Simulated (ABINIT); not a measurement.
# Excitons of AlAs (F-43m): kernels and approximations, part 2 of 2

Aim: the absorption spectrum of AlAs (F-43m) with electron-hole interaction, and what each part of the kernel does.

ABINIT 10.8.3; PBE and many-body steps on it, plane waves. Known limits of the many-body steps: not at the basis limit; no spin-orbit coupling; coarse k mesh; bindings not settled in the k mesh.

So far. Step 13 (k mesh (10×10×10)): The lowest state lies at 2.658 eV, 0.123 eV under the direct gap. Step 14 (Empty states on the mesh, 12×12×12 mesh, 25 bands): On this mesh the gap is 1.436 eV.

### Step 15. k mesh (12×12×12)

This step: Bethe-Salpeter equation on PBE with a scissors shift, plane waves, norm-conserving pseudopotentials.

The input, run.abi:

```
acell 3*1.0 Angstrom
rprim 
  0.000000000000 2.830400000000 2.830400000000
  2.830400000000 0.000000000000 2.830400000000
  2.830400000000 2.830400000000 -0.000000000000
ntypat 2
znucl 13 33
natom 2
typat 1 2
xred 
  0.000000000000 0.000000000000 0.000000000000
  0.250000000000 0.250000000000 0.250000000000
pp_dirpath "pseudos"
pseudos "Al.upf, As.upf"
ecut 44
ngkpt 12 12 12
nshiftk 1
shiftk 0 0 0
kptopt 1
chksymbreak 0
istwfk *1
occopt 1
irdwfk 1
optdriver 99
bs_calctype 1
mbpt_sciss 0.737 eV
bs_loband 11
nband 14
bs_exchange_term 1
bs_coulomb_term 21
bs_coupling 0
bs_algorithm 1
bs_freq_mesh 0 6 0.05 eV
zcut 0.1 eV
ecuteps 3
ecutwfn 22
inclvkb 2
mdf_epsinf 9.42
irdden 1
indata_prefix "in"
outdata_prefix "out"
tmpdata_prefix "tmp"
```

On the command line:

```bash
OMP_NUM_THREADS=1 mpirun -n 4 abinit run.abi > log
```

It took 20 min on 4 MPI ranks of Arm Neoverse V1, shared host; peak memory 1.6 GiB.

Numbers from this step:

- direct gap of the transition levels: 2.781 eV
- transitions in the window: 5184
- first strong exciton (over a fiftieth of the strongest listed): 2.678 eV
- lowest state: 2.678 eV
- binding of the lowest state below the direct gap: 0.1027 eV
- Coulomb term of one mesh cell: 0.1014 eV

The binding is 1.0 times the screened Coulomb term of one mesh cell (0.10 eV), so it is not shown settled.

The lowest state lies at 2.678 eV, 0.103 eV under the direct gap.

The ε₂ has structure finer than the step of the table below, so its rows give means over 0.2 eV, whole bins alone (the curve runs from 0 to 5.95 eV). Peaks (eV: height): BSE 3.65: 16.0, 4.75: 29.1, 5.40: 12.4; no electron-hole interaction 4.95: 35.3, 5.55: 16.3; Kohn-Sham, no shift 4.20: 35.6, 4.80: 16.4.

Mean over the three Cartesian directions of q; broadening 0.1 eV; transition window only. Limits: finite bands, cutoff and mesh; no spin-orbit coupling; exciton not shown settled in the k mesh. Table of ε₂ by photon energy; means over each step:

| photon energy (eV) | BSE | no electron-hole interaction | Kohn-Sham, no shift |
| --- | --- | --- | --- |
| 0.2 | 0.0123 | 0.00991 | 0.0173 |
| 0.4 | 0.0250 | 0.0201 | 0.0353 |
| 0.6 | 0.0384 | 0.0309 | 0.0548 |
| 0.8 | 0.0531 | 0.0424 | 0.0768 |
| 1.0 | 0.0696 | 0.0551 | 0.103 |
| 1.2 | 0.0887 | 0.0696 | 0.135 |
| 1.4 | 0.111 | 0.0865 | 0.178 |
| 1.6 | 0.140 | 0.107 | 0.244 |
| 1.8 | 0.176 | 0.132 | 0.390 |
| 2.0 | 0.227 | 0.165 | 0.891 |
| 2.2 | 0.306 | 0.211 | 0.799 |
| 2.4 | 0.472 | 0.290 | 1.06 |
| 2.6 | 1.10 | 0.512 | 2.74 |
| 2.8 | 1.18 | 0.975 | 3.50 |
| 3.0 | 1.43 | 0.795 | 8.58 |
| 3.2 | 3.94 | 1.40 | 7.63 |
| 3.4 | 5.39 | 3.13 | 11.1 |
| 3.6 | 13.3 | 4.54 | 12.6 |
| 3.8 | 10.6 | 9.47 | 16.7 |
| 4.0 | 14.6 | 7.45 | 21.6 |
| 4.2 | 16.1 | 12.2 | 32.3 |
| 4.4 | 19.7 | 13.6 | 17.4 |
| 4.6 | 23.8 | 17.6 | 13.4 |
| 4.8 | 25.3 | 25.7 | 15.5 |
| 5.0 | 11.8 | 29.9 | 8.00 |
| 5.2 | 9.73 | 13.9 | 4.13 |
| 5.4 | 11.6 | 14.4 | 2.37 |
| 5.6 | 5.69 | 14.1 | 1.67 |
| 5.8 | 2.90 | 5.98 | 1.77 |

The window of bands is narrower than in the first exciton run, so this row is not like for like with it.

### Step 16. Triplet (no exchange term)

run.abi, as its differences from that of step 15:

```diff
@@ -15,3 +15,3 @@
 ecut 44
-ngkpt 12 12 12
+ngkpt 4 4 4
 nshiftk 1
@@ -27,5 +27,5 @@
 bs_loband 11
-nband 14
-bs_exchange_term 1
-bs_coulomb_term 21
+nband 15
+bs_exchange_term 0
+bs_coulomb_term 11
 bs_coupling 0
@@ -37,4 +37,3 @@
 inclvkb 2
-mdf_epsinf 9.42
-irdden 1
+irdscr 1
 indata_prefix "in"
```

Wall time 7 s (4 MPI ranks); peak memory 0.31 GiB.

The lowest triplet lies at 2.562 eV; without spin-orbit coupling triplets are dark, so no spectrum is read.

### Step 17. First band above the last

run.abi, as its differences from that of step 16:

```diff
@@ -26,5 +26,5 @@
 mbpt_sciss 0.737 eV
-bs_loband 11
+bs_loband 16
 nband 15
-bs_exchange_term 0
+bs_exchange_term 1
 bs_coulomb_term 11
@@ -33,3 +33,3 @@
 bs_freq_mesh 0 6 0.05 eV
-zcut 0.1 eV
+zcut 0.15 eV
 ecuteps 3
```

Run time: 2.3 s. Hardware: 4 MPI ranks; peak memory 0.09 GiB.

The run stopped with an error after 2.3 s.

The program's words: Wrong number of transitions: my_hsize= 0

The fault put into this input: a window without a filled band.

### Step 18. The runs together

Times are wall times on 4 MPI ranks of Arm Neoverse V1, shared host, good to a factor of about two.

| run | mesh | transitions | broadening (eV) | direct gap (eV) | lowest state (eV) | binding (eV) | mesh cell's term (eV) | tallest peak (eV) | height | time |
| --- | --- | --- | --- | --- | --- | --- | --- | --- | --- | --- |
| excitons | 4×4×4 | 384 | 0.1 | 2.781 | 2.587 | 0.194 | 0.202 | 3.45 | 78.2 | 7.5 s |
| model screening | 4×4×4 | 192 | 0.1 | 2.781 | 2.495 | 0.286 | 0.304 | 3.40 | 68.7 | 4.2 s |
| k mesh (6×6×6) | 6×6×6 | 648 | 0.1 | 2.781 | 2.581 | 0.200 | 0.203 | 4.55 | 48.4 | 17 s |
| k mesh (8×8×8) | 8×8×8 | 1536 | 0.1 | 2.781 | 2.628 | 0.153 | 0.152 | 4.45 | 33.1 | 90 s |
| k mesh (10×10×10) | 10×10×10 | 3000 | 0.1 | 2.781 | 2.658 | 0.123 | 0.122 | 4.60 | 25.5 | 6.1 min |
| k mesh (12×12×12) | 12×12×12 | 5184 | 0.1 | 2.781 | 2.678 | 0.103 | 0.101 | 4.75 | 29.1 | 20 min |
| triplet (no exchange term) | 4×4×4 | 384 | 0.1 | 2.781 | 2.562 | 0.219 | 0.202 | - | - | 7 s |

### Step 19. Outcome

```yaml
excitons: lowest state 2.587 eV (not settled in the k mesh)
model_screening: lowest state 2.495 eV (not settled in the k mesh)
k_mesh_6x6x6: lowest state 2.581 eV (not settled in the k mesh)
k_mesh_8x8x8: lowest state 2.628 eV (not settled in the k mesh)
k_mesh_10x10x10: lowest state 2.658 eV (not settled in the k mesh)
k_mesh_12x12x12: lowest state 2.678 eV (not settled in the k mesh)
triplet_no_exchange_term: lowest state 2.562 eV (not settled in the k mesh)
```

On the 4×4×4 mesh the lowest exciton lies at 2.587 eV, 0.194 eV below the direct gap; one cell of the mesh carries a screened Coulomb term of 0.20 eV, so this binding is not shown settled. Between the two densest meshes the binding falls by 0.99 of the fall in the mesh cell's term (the screened Coulomb energy of a charge repeated on the supercell that the mesh stands for). The binding is still 1.0 times that term, so the mesh does not resolve the exciton and no limit can be drawn. Model screening, against «excitons (4×4×4)»: the lowest state moves by −0.092 eV (keys changed: nband, bs_coulomb_term, irdscr, mdf_epsinf and irdden). k mesh (6×6×6), against «model screening (4×4×4)»: the lowest state moves by +0.085 eV (keys changed: ngkpt). k mesh (8×8×8), against «k mesh (6×6×6)»: the lowest state moves by +0.048 eV (keys changed: ngkpt). k mesh (10×10×10), against «k mesh (8×8×8)»: the lowest state moves by +0.030 eV (keys changed: ngkpt). k mesh (12×12×12), against «k mesh (10×10×10)»: the lowest state moves by +0.020 eV (keys changed: ngkpt). Triplet (no exchange term), against «excitons (4×4×4)»: the lowest state moves by −0.025 eV (keys changed: bs_exchange_term). Triplets are dark. Lines within a few meV of each other can be one level split by numerical noise, or distinct levels. Screening is static and electronic alone, and only transitions inside the band window count. The 4×4×4 mesh is coarse for this cell, which bears on the long-range parts of exchange and screening. The many-body steps are scalar-relativistic: spin-orbit coupling is not in them.

[Paths, hosts, dates, memory and timing lines, banners, echoed tables and standing remarks are left out of the program output.]

[Logs are printed without paths, hosts, clocks, repeated set-up lines and the standing remarks that a program may print on its own settings, such as how far it seeks lower states.]

[Runs of the session that timed out or met a known fault of the program may be left out.]

[Hosts, paths, dates, database ids (printed as entryN), source tags and the programs' standing remarks are cut or masked in the printed files.]

[G0W0 gaps are taken among the corrected bands and points alone; a level outside them can change the order at an edge.]

[Where the unnamed code stands beside ABINIT at settings called matched, ABINIT's density can come from a denser mesh and the files from another edition; pairs whose starting gaps differed by over 0.03 eV were left out, so agreement reads better than it is.]
